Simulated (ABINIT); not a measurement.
# Quasiparticle gap of Al2O3 (R-3) in ABINIT, part 3 of 3

How does a plane-wave GW calculation on Al2O3 (R-3) run from the first input to the gap?

ABINIT 10.8.3; LDA and many-body steps on it, plane waves. Known limits of the many-body steps: not at the basis limit.

So far. Step 4 (Empty states on the mesh, 4×4×4 mesh, 376 bands): On this mesh the gap is 6.033 eV. Step 5 (Screening, 4×4×4 mesh, 243 bands, screening to 157 eV): Local fields lower ε∞ by 8 %.

### Step 6. Self-energy, 4×4×4 mesh, 243 bands, screening to 157 eV

The self-energy is evaluated for the states that the input lists, and the levels follow from it, in one-shot runs by the linearised quasiparticle equation.

This step: G0W0 on LDA, plane waves, norm-conserving pseudopotentials.

Input file run.abi:

```
acell 3*1.0 Angstrom
rprim 
  2.398800013908 1.384947833785 4.462708699993
  -2.398800013908 1.384947833785 4.462708699993
  0.000000000000 -2.769895667501 4.462708700014
ntypat 2
znucl 13 8
natom 10
typat 1 1 1 1 2 2 2 2 2 2
xred 
  0.000000000000 0.000000000000 0.000000000000
  0.500000000000 0.500000000000 0.500000000000
  0.693198150000 0.693198150000 0.693198150000
  0.306801850000 0.306801850000 0.306801850000
  0.396037710000 0.107972520000 0.720361470000
  0.892027480000 0.279638530000 0.603962290000
  0.279638530000 0.603962290000 0.892027480000
  0.720361470000 0.396037710000 0.107972520000
  0.107972520000 0.720361470000 0.396037710000
  0.603962290000 0.892027480000 0.279638530000
pp_dirpath "pseudos"
pseudos "Al.upf, O.upf"
ecut 36
ngkpt 4 4 4
nshiftk 1
shiftk 0 0 0
kptopt 1
chksymbreak 0
istwfk *1
occopt 1
irdwfk 1
optdriver 4
nband 243
gwcalctyp 0
ecutsigx 36
symsigma 1
nkptgw 5
kptgw 
  0.2500000000 0.2500000000 0.2500000000
  0.0000000000 0.0000000000 0.0000000000
  0.5000000000 0.0000000000 0.0000000000
  0.5000000000 0.5000000000 0.0000000000
  0.5000000000 0.5000000000 0.5000000000
bdgw 
  23 26
  23 26
  23 26
  23 26
  23 26
ecuteps 5.77
irdscr 1
ppmodel 1
indata_prefix "in"
outdata_prefix "out"
tmpdata_prefix "tmp"
```

Command:

```console
OMP_NUM_THREADS=1 mpirun -n 4 abinit run.abi > log
```

Numbers of over 12 decimals in the logs are rounded to 6 here.

Output:

```text
.Version 10.8.3 of ABINIT. v10.8.2 released Aug 2026.

 Symmetries : space group R-3 (#148); Bravais hR (rhombohedral)
[... echo of the input left out ...]
== DATASET  1 ==================================================================
-   mpi_nproc: 4, omp_nthreads: 1 (-1 if OMP is not activated)

--- !DatasetInfo
iteration_state: {dtset: 1, }
dimensions: {natom: 10, nkpt: 14, mband: 243, nsppol: 1, nspinor: 1, nspden: 1, mpw: 6226, }
cutoff_energies: {ecut:  36.0, pawecutdg:  -1.0, }
electrons: {nelect:   4.80000000E+01, charge:   0.00000000E+00, occopt:   1.00000000E+00, tsmear:   1.00000000E-02, }

 SIGMA: Calculation of the GW corrections

 Based on a program developped by R.W. Godby, V. Olevano, G. Onida, and L. Reining.
 Incorporated in ABINIT by V. Olevano, G.-M. Rignanese, and M. Torrent.
.Using double precision arithmetic ; gwpc =  8

[... cell and pseudopotentials left out ...]
--------------------------------------------------------------------------------

 ==== K-mesh for the wavefunctions ====
 Number of points in the irreducible wedge :    14
[... list of points left out ...]
 Together with  6 symmetry operations and time-reversal symmetry
 yields    64 points in the full Brillouin Zone.

 ==== Q-mesh for screening function ====
 Number of points in the irreducible wedge :    14
[... list of points left out ...]
 Together with  6 symmetry operations and time-reversal symmetry
 yields    64 points in the full Brillouin Zone.

 vcoul_init : cutoff-mode = AUXILIARY_FUNCTION
 q-points for optical limit:   1
     1)      0.000010    0.000020    0.000030
 setmesh: FFT mesh size selected  =    54x   54x   54
          total number of points  =       157464

 Number of electrons calculated from density =   48.0000; Expected =   48.0000
 average of density, n =  0.079959
 r_s =    1.4400
 omega_plasma =   27.2765 [eV]

 === KS Band Gaps ===
  >>>> For spin  1
   Minimum direct gap =   6.0449 [eV], located at k-point      :   0.0000  0.0000  0.0000
   Fundamental gap    =   6.0333 [eV], Top of valence bands at :   0.2500  0.2500  0.2500
                                       Bottom of conduction at :   0.0000  0.0000  0.0000
 SIGMA fundamental parameters:
 PLASMON POLE MODEL  1
 number of plane-waves for SigmaX                 6209
 number of plane-waves for SigmaC and W            399
 number of plane-waves for wavefunctions          6209
 number of bands                                   243
 number of independent spin polarizations            1
 number of spinorial components                      1
 number of k-points in IBZ                          14
 number of q-points in IBZ                          14
 number of symmetry operations                       6
 number of k-points in BZ                           64
 number of q-points in BZ                           64
 number of frequencies for dSigma/dE                 9
 frequency step for dSigma/dE [eV]                0.25
 number of omega for Sigma on real axis              0
 max omega for Sigma on real axis  [eV]           0.00
 zcut for avoiding poles [eV]                     0.10

 EPSILON^-1 parameters (SCR file):
 dimension of the eps^-1 matrix on file            399
 dimension of the eps^-1 matrix used               399
 number of plane-waves for wavefunctions          6209
 number of bands                                   243
 number of q-points in IBZ                          14
 number of frequencies                               2
 number of real frequencies                          1
 number of imag frequencies                          1

 matrix elements of self-energy operator (all in [eV])

 Perturbative Calculation

--- !SelfEnergy_ee
iteration_state: {dtset: 1, }
kpoint     : [   0.250,    0.250,    0.250, ]
spin       : 1
KS_gap     :    6.913
QP_gap     :    9.587
Delta_QP_KS:    2.674
data: !SigmaeeData |
     Band     E0 <VxcDFT>   SigX SigC(E0)      Z dSigC/dE  Sig(E)    E-E0       E
       23   4.766 -20.020 -25.740   4.098   0.812  -0.232 -21.337  -1.317   3.449
       24   4.766 -20.020 -25.740   4.098   0.812  -0.232 -21.337  -1.317   3.449
       25  11.679 -14.105  -8.997  -3.509   0.848  -0.179 -12.749   1.356  13.035
       26  13.543 -12.025  -6.433  -3.944   0.855  -0.170 -10.616   1.409  14.952

--- !SelfEnergy_ee
iteration_state: {dtset: 1, }
kpoint     : [   0.000,    0.000,    0.000, ]
spin       : 1
KS_gap     :    6.045
QP_gap     :    8.617
Delta_QP_KS:    2.572
data: !SigmaeeData |
     Band     E0 <VxcDFT>   SigX SigC(E0)      Z dSigC/dE  Sig(E)    E-E0       E
       23   4.754 -20.032 -25.725   4.076   0.812  -0.231 -21.345  -1.312   3.442
       24   4.754 -20.032 -25.725   4.076   0.812  -0.231 -21.345  -1.312   3.442
       25  10.799 -13.605  -8.617  -3.509   0.852  -0.174 -12.345   1.260  12.059
       26  13.646 -11.986  -6.372  -3.950   0.855  -0.169 -10.563   1.424  15.070

--- !SelfEnergy_ee
iteration_state: {dtset: 1, }
kpoint     : [   0.500,    0.000,    0.000, ]
spin       : 1
KS_gap     :    9.213
QP_gap     :   12.100
Delta_QP_KS:    2.887
data: !SigmaeeData |
     Band     E0 <VxcDFT>   SigX SigC(E0)      Z dSigC/dE  Sig(E)    E-E0       E
       23   4.550 -19.770 -25.620   4.163   0.811  -0.233 -21.139  -1.369   3.181
       24   4.553 -19.752 -25.573   4.155   0.811  -0.233 -21.103  -1.351   3.202
[...]
--- !SelfEnergy_ee
iteration_state: {dtset: 1, }
kpoint     : [   0.500,    0.500,    0.000, ]
spin       : 1
KS_gap     :    9.572
QP_gap     :   12.477
Delta_QP_KS:    2.905
data: !SigmaeeData |
     Band     E0 <VxcDFT>   SigX SigC(E0)      Z dSigC/dE  Sig(E)    E-E0       E
[...]
26  13.962 -12.007  -6.334  -3.896   0.855  -0.169 -10.488   1.519  15.482

--- !SelfEnergy_ee
iteration_state: {dtset: 1, }
kpoint     : [   0.500,    0.500,    0.500, ]
spin       : 1
KS_gap     :    8.273
QP_gap     :   11.090
Delta_QP_KS:    2.817
data: !SigmaeeData |
     Band     E0 <VxcDFT>   SigX SigC(E0)      Z dSigC/dE  Sig(E)    E-E0       E
       23   4.705 -19.929 -25.663   4.096   0.812  -0.232 -21.259  -1.330   3.375
       24   4.705 -19.929 -25.663   4.096   0.812  -0.232 -21.259  -1.330   3.375
       25  12.978 -13.875  -8.245  -3.874   0.847  -0.181 -12.388   1.487  14.465
       26  13.015 -12.798  -7.469  -3.693   0.851  -0.175 -11.406   1.392  14.407

== END DATASET(S) ==============================================================
================================================================================

 -outvars: echo values of variables after computation  --------
           etotal      0.0000000000E+00
            nband         243
             nkpt          14
          spgroup         148
 [... the other variables as echoed above ...]

 Calculation completed.
```

It took 3.4 min on 4 MPI ranks of Arm Neoverse V2, shared host; peak memory 4.6 GiB.

This step gave:

```yaml
g0w0_gap_on_the_mesh: 8.61 eV
starting_gap_on_the_mesh: 6.033 eV
k_of_the_valence_top: 0.25, 0.25, 0.25
k_of_the_conduction_bottom: 0, 0, 0
z_at_the_valence_top: 0.812
z_at_the_conduction_bottom: 0.852
least_direct_g0w0_gap_on_the_computed_points: 8.617 eV
```

The gap on the mesh goes from 6.03 eV to 8.61 eV, a correction of +2.58 eV.

Limits: finite bands, cutoff and mesh. v1 is the top filled band, c1 the lowest empty one. The levels before and after the correction (eV, zero at the valence-band top of each column):

```
           conduction bottom  valence top
Kohn-Sham               6.03         0.00
     G0W0               8.61         0.00
```

```
                            level  energy (eV)
Kohn-Sham  (0.25 0.25 0.25) v2-v1        0.000
Kohn-Sham     (0.25 0.25 0.25) c1        6.913
Kohn-Sham     (0.25 0.25 0.25) c2        8.777
Kohn-Sham                 Γ v2-v1       -0.011
Kohn-Sham                    Γ c1        6.033
Kohn-Sham                    Γ c2        8.880
     G0W0  (0.25 0.25 0.25) v2-v1        0.000
     G0W0     (0.25 0.25 0.25) c1        9.586
     G0W0     (0.25 0.25 0.25) c2       11.503
     G0W0                 Γ v2-v1       -0.007
     G0W0                    Γ c1        8.610
     G0W0                    Γ c2       11.621
```

### Step 7. Where the time went

Times are wall times on 4 MPI ranks of Arm Neoverse V2, shared host, good to a factor of about two.

```
                          step     time  share  memory (GiB)
                  ground state  1.8 min    5 %           0.5
bands along the symmetry lines     46 s    2 %          0.41
      empty states on the mesh  9.8 min   26 %          0.86
                     screening   21 min   57 %           5.2
                   self-energy  3.4 min    9 %           4.6
```

### Step 8. What came out

```
LDA gap              : 6.02 eV, indirect (only 22 meV under the direct gap)
G0W0 gap on the mesh : 8.61 eV
GW settings          : 4×4×4 mesh, 243 bands, screening to 157 eV, Godby-Needs plasmon pole
known limits         : not at the basis limit
```

G0W0 moves the gap on the mesh from 6.03 eV to 8.61 eV (+2.58 eV), with Z of 0.81 and 0.85 at the edges. Local fields lower the RPA ε∞ on this mesh from 3.24 to 2.97. The dearest step here is «screening». Bands and cutoff are finite, so the gap is not at the basis limit. The miss can reach some tenths of an eV and take either sign; the mesh is an error of its own.

[Paths, hosts, dates, memory and timing lines, banners, echoed tables and standing remarks are left out of the program output.]

[Logs are printed without paths, hosts, clocks, repeated set-up lines and the standing remarks that a program may print on its own settings, such as how far it seeks lower states.]

[Runs of the session that timed out or met a known fault of the program may be left out.]

[Hosts, paths, dates, database ids (printed as entryN), source tags and the programs' standing remarks are cut or masked in the printed files.]

[G0W0 gaps are taken among the corrected bands and points alone; a level outside them can change the order at an edge.]

[Where the unnamed code stands beside ABINIT at settings called matched, ABINIT's density can come from a denser mesh and the files from another edition; pairs whose starting gaps differed by over 0.03 eV were left out, so agreement reads better than it is.]
